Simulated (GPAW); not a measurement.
**How RbBr absorbs and reflects light**

Wanted: where RbBr starts to absorb, how strongly, and its refractive index. The cell comes from an older database entry, whose edges can differ from later determinations, mostly by under a per cent.

Calculated with GPAW 26.7.0; DFT, PBE, plane-wave PAW (GPAW data sets), scalar-relativistic, RPA, optical limit.

The database entry behind the starting cell differs from later determinations by our own check (about 0.5 % short), so it need not match the best structure at ambient conditions.

**1. Set-up**

The structure is cubic, space group Fm-3m (No. 225). The conventional cell has a = 6.854 Å, b = 6.854 Å, c = 6.854 Å, α = 90.00°, β = 90.00°, γ = 90.00°. Nearest to Rb lie 6 Br at 3.43 Å. Nearest to Br lie 6 Rb at 3.43 Å. Farther neighbours and most contacts between anions are not listed.

Structure file:

```cif
data_structure
_symmetry_space_group_name_H-M 'Fm-3m'
_symmetry_Int_Tables_number 225
_cell_length_a 6.8540
_cell_length_b 6.8540
_cell_length_c 6.8540
_cell_angle_alpha 90.000
_cell_angle_beta 90.000
_cell_angle_gamma 90.000
_cell_volume 321.98
loop_
_atom_site_label
_atom_site_type_symbol
_atom_site_symmetry_multiplicity
_atom_site_Wyckoff_symbol
_atom_site_fract_x
_atom_site_fract_y
_atom_site_fract_z
_atom_site_occupancy
Rb1 Rb 4 a 0.00000 0.00000 0.00000 1
Br1 Br 4 b 0.50000 0.00000 0.00000 1
```

**2. Dielectric function, RPA**

Local fields let the induced charge screen the field inside the cell, which as a rule lowers ε, most along directions where the density is uneven.

The input, df.py:

```python
from gpaw.response.df import DielectricFunction

df = DielectricFunction('full.gpw', frequencies={'type': 'nonlinear', 'domega0': 0.03, 'omega2': 8},
                        ecut=50,
                        eta=0.15,
                        nbands=45,
                        txt='df.txt')
for direction in ['x', 'z']:
    df.get_dielectric_function(xc='RPA', direction=direction, filename=f'df_{direction}.csv')
```

Launch:

```bash
> OMP_NUM_THREADS=1 python df.py
```

Numbers of over 12 decimals in the logs are rounded to 6 here.

The program printed:

```text
Using integrator: PointIntegrator
NonLinearFrequencyDescriptor(from 0.000 to 58.991 eV, 486 points)
Nonperiodic BCs:  [False False False]
Using integrator: PointIntegrator
NonLinearFrequencyDescriptor(from 0.000 to 58.991 eV, 486 points)
Nonperiodic BCs:  [False False False]

Calculating chi0 body with:
    Ground state adapter containing:
    Number of spins: 1
    Number of kpoints: 729
    Number of irreducible kpoints: 35
    Number of completely occupied states: 8
    Number of partially occupied states: 8

    Linear response parametrization:
    q_c: [0.0, 0.0, 0.0]
    Number of frequency points: 486
    Planewave cutoff: 50.0
    Number of bands: 45
    Number of planewaves: 59
    Broadening (eta): 0.15

Integrating chi0 body.

Symmetries of q_c:
    Direct symmetries (Uq -> q): 48
    Indirect symmetries (TUq -> q): 0
In total 48 allowed symmetries.

35 groups of equivalent kpoints. 95.198903% reduction.

Integral kind: spectral function

Calculating chi0 optical extensions with:
    Ground state adapter containing:
    Number of spins: 1
    Number of kpoints: 729
    Number of irreducible kpoints: 35
    Number of completely occupied states: 8
    Number of partially occupied states: 8

    Linear response parametrization:
    Number of frequency points: 486
    Planewave cutoff: 50.0
    Number of bands: 45
    Number of planewaves: 59
    Broadening (eta): 0.15
Integrating chi0 head and wings.

Symmetries of q_c:
    Direct symmetries (Uq -> q): 48
    Indirect symmetries (TUq -> q): 0
In total 48 allowed symmetries.

35 groups of equivalent kpoints. 95.198903% reduction.

Integral kind: spectral function wings
```

Run time: 10 s. Hardware: 1 thread of Arm Neoverse V1, shared host; peak memory 0.28 GiB.

Read-outs, printed or worked out from the files:

| Quantity | Value |
| --- | --- |
| electronic dielectric constant ε∞, mean over x, y and z (by symmetry where fewer were run) | 2.352 |
| main peak of Im epsilon, first axis | 7.251 eV |
| centre of weight of the strongest loss peak in the window | 11.70 eV |

Some rows of df_x.csv (energy; Re and Im without local fields; Re and Im with them):

```text
0.000000, 2.810904, 0.000000, 2.351977, 0.000000
0.429336, 2.815528, 0.003249, 2.355237, 0.002291
0.878195, 2.830487, 0.006811, 2.365787, 0.004805
1.347938, 2.858079, 0.010937, 2.385259, 0.007722
1.840057, 2.901939, 0.016034, 2.416250, 0.011340
2.356191, 2.968087, 0.022853, 2.463102, 0.016216
2.898142, 3.067361, 0.033022, 2.533745, 0.023586
3.467895, 3.222452, 0.051163, 2.645228, 0.037106
4.067647, 3.499368, 0.103695, 2.849682, 0.079107
4.699832, 3.902759, 0.588764, 3.138185, 0.494142
5.367152, 4.111915, 1.046861, 3.191485, 0.829850
6.072622, 4.394165, 2.111494, 3.307340, 1.356267
6.819608, 3.603278, 3.369064, 3.058219, 2.079019
7.611886, 1.766996, 2.858535, 1.658274, 2.149802
8.453705, 2.770982, 2.178875, 2.028762, 1.170333
9.349861, 0.775891, 3.793073, 1.952861, 2.457309
10.305790, -0.227054, 1.835732, 0.558203, 2.173889
11.327680, 0.739812, 0.874765, 0.548704, 0.967931
12.422601, 1.129513, 1.040476, 0.925158, 0.736387
13.598673, 1.823324, 0.679207, 1.145630, 0.347685
```

Values under the direct gap are tails of Lorentzian lines. Table of Im ε, E ∥ x or z by photon energy; read off at these points:

```csv
photon energy (eV),"Im ε, E ∥ x or z"
0.00,0
0.50,0.00268
1.00,0.00553
1.50,0.00876
2.00,0.0127
2.50,0.0179
3.00,0.0254
3.50,0.0382
4.00,0.0700
4.50,0.230
5.00,0.428
5.50,0.810
6.00,1.26
6.50,1.46
7.00,2.11
7.27,2.81
7.50,2.07
8.00,1.28
8.50,1.19
9.00,1.96
9.50,2.36
9.82,2.69
10.00,2.40
10.50,1.83
11.00,1.22
11.50,0.935
12.00,0.759
12.50,0.803
13.00,0.571
13.50,0.346
```

Table of Re ε, E ∥ x or z by photon energy:

photon energy (eV), Re ε, E ∥ x or z and a bar:
```
      0.0       2.35 ####################
      0.5       2.36 ####################
      1.0       2.37 ####################
      1.5       2.39 ####################
      2.0       2.43 #####################
      2.5       2.48 #####################
      3.0       2.55 ######################
      3.5       2.65 #######################
      4.0       2.82 ########################
      4.5       3.09 ###########################
      5.0       3.09 ###########################
      5.5       3.06 ###########################
      6.0       3.42 ##############################
      6.5       3.12 ###########################
      7.0       2.91 #########################
      7.5       1.74 ##############
      8.0       1.57 ############
      8.5       2.08 #################
      9.0       2.39 ####################
      9.5       1.67 #############
     10.0       0.80 #####
     10.5       0.25 
     11.0       0.35 #
     11.5       0.62 ####
     12.0       0.68 ####
     12.5       0.91 ######
     13.0       0.78 #####
     13.5       1.05 ########
```

Reflectivity at normal incidence, E ∥ x or z against photon energy; read off at these points:

photon energy (eV), reflectivity at normal incidence, E ∥ x or z (%) and a bar:
```
     0.00        4.4 #######
     0.50        4.5 #######
     1.00        4.5 #######
     1.50        4.6 ########
     2.00        4.8 ########
     2.50        5.0 ########
     3.00        5.3 #########
     3.50        5.7 ##########
     4.00        6.4 ###########
     4.50        7.6 #############
     5.00        7.8 ##############
     5.50        8.3 ###############
     6.00       10.6 ###################
     6.50       10.2 ##################
     7.00       12.0 ######################
     7.27       14.7 ###########################
     7.50       10.8 ###################
     8.00        6.0 ##########
     8.50        6.3 ###########
     9.00       10.6 ###################
     9.50       12.6 #######################
    10.00       15.5 ############################
    10.50       16.3 ##############################
    11.00       11.5 #####################
    11.50        6.4 ###########
    12.00        4.5 #######
    12.50        3.6 ######
    13.00        2.6 ####
    13.50        0.7
```

The loss function −Im 1/ε at q → 0, E ∥ x or z has structure finer than the step of the table below, so its rows give means over 0.25 eV, whole bins alone (the curve runs from 0 to 14.0 eV). Peaks (eV: height): 7.847: 0.378, 11.252: 0.799, 12.668: 0.651.

Values under the direct gap are tails of Lorentzian lines. Loss function −Im 1/ε at q → 0, E ∥ x or z against energy loss; means over each step:

energy loss (eV), loss function −Im 1/ε at q → 0, E ∥ x or z and a bar:
```
     0.25      0.000 
     0.50      0.000 
     0.75      0.001 
     1.00      0.001 
     1.25      0.001 
     1.50      0.002 
     1.75      0.002 
     2.00      0.002 
     2.25      0.003 
     2.50      0.003 
     2.75      0.003 
     3.00      0.004 
     3.25      0.005 
     3.50      0.005 
     3.75      0.007 
     4.00      0.009 
     4.25      0.015 #
     4.50      0.026 #
     4.75      0.051 ##
     5.00      0.046 ##
     5.25      0.062 ##
     5.50      0.079 ###
     5.75      0.067 ###
     6.00      0.093 ####
     6.25      0.120 #####
     6.50      0.123 #####
     6.75      0.139 #####
     7.00      0.165 ######
     7.25      0.221 ########
     7.50      0.286 ###########
     7.75      0.349 #############
     8.00      0.316 ############
     8.25      0.257 ##########
     8.50      0.209 ########
     8.75      0.180 #######
     9.00      0.203 ########
     9.25      0.232 #########
     9.50      0.277 ###########
     9.75      0.293 ###########
    10.00      0.369 ##############
    10.25      0.422 ################
    10.50      0.542 #####################
    10.75      0.650 #########################
    11.00      0.749 ############################
    11.25      0.790 ##############################
    11.50      0.745 ############################
    11.75      0.728 ############################
    12.00      0.719 ###########################
    12.25      0.605 #######################
    12.50      0.563 #####################
    12.75      0.639 ########################
    13.00      0.595 #######################
    13.25      0.436 #################
    13.50      0.292 ###########
    13.75      0.234 #########
```

Table of refractive index n and extinction k by photon energy:

```csv
photon energy (eV),n,k
0.0,1.53,0
0.5,1.54,8.7e-4
1.0,1.54,0.00179
1.5,1.55,0.00283
2.0,1.56,0.00408
2.5,1.57,0.00568
3.0,1.60,0.00795
3.5,1.63,0.0117
4.0,1.68,0.0208
4.5,1.76,0.0653
5.0,1.76,0.121
5.5,1.76,0.230
6.0,1.88,0.336
6.5,1.81,0.402
7.0,1.80,0.584
7.5,1.49,0.695
8.0,1.34,0.477
8.5,1.50,0.398
9.0,1.66,0.594
9.5,1.51,0.782
10.0,1.29,0.929
10.5,1.02,0.893
11.0,0.898,0.677
11.5,0.933,0.501
12.0,0.923,0.411
12.5,1.03,0.390
13.0,0.932,0.306
13.5,1.04,0.166
```

Optical constants at common wavelengths, from n + ik = √ε:

```csv
wavelength (nm),n,k,R (%),1/α
1064,1.54,0.002,4.5,40 µm
633,1.56,0.004,4.8,13 µm
532,1.57,0.005,4.9,8.3 µm
405,1.60,0.008,5.3,3.9 µm
365,1.62,0.011,5.6,2.7 µm
308,1.68,0.022,6.5,1.1 µm
248,1.76,0.121,7.8,163 nm
```

Below the direct gap, k and the depth come from the tails of the Lorentzian lines, not from transitions.

Rows near the edge hang on the gap, which this functional as a rule makes too small, and phonon-assisted absorption is left out.

**3. Outcome**

```yaml
electronic_dielectric_constant_eps_infinity_mean_over_x_y_and_z_by_symmetry_where_fewer_were_run_rpa: 2.35
main_peak_of_im_epsilon_first_axis: 7.25 eV
centre_of_weight_of_the_strongest_loss_peak_in_the_window_first_axis: 11.7 eV
```

At this level (PBE, RPA) RbBr has ε∞ = 2.35 and n = 1.54 at 1550 nm, and Im ε peaks at 7.3 eV. Local fields change the static value along x from 2.81 to 2.35 (-16 %). Distinct maxima of Im ε, read by a parabola through the highest points, lie at 5.42 eV (0.86), 7.25 eV (2.8), 9.38 eV (2.5) and 9.84 eV (2.7). Excitons and phonon-assisted transitions are missing; PBE gaps are as a rule too small, which pulls the onset down and ε∞ up. The sum runs over mesh points, so small or evenly spaced maxima can still be ripples of the mesh.

[Machine, clock and banner lines and Python warnings are left out of the logs.]

[Logs are printed without paths, hosts, clocks, repeated set-up lines and the standing remarks that a program may print on its own settings, such as how far it seeks lower states.]

[Hosts, paths, dates, database ids (printed as entryN), source tags and the programs' standing remarks are cut or masked in the printed files.]
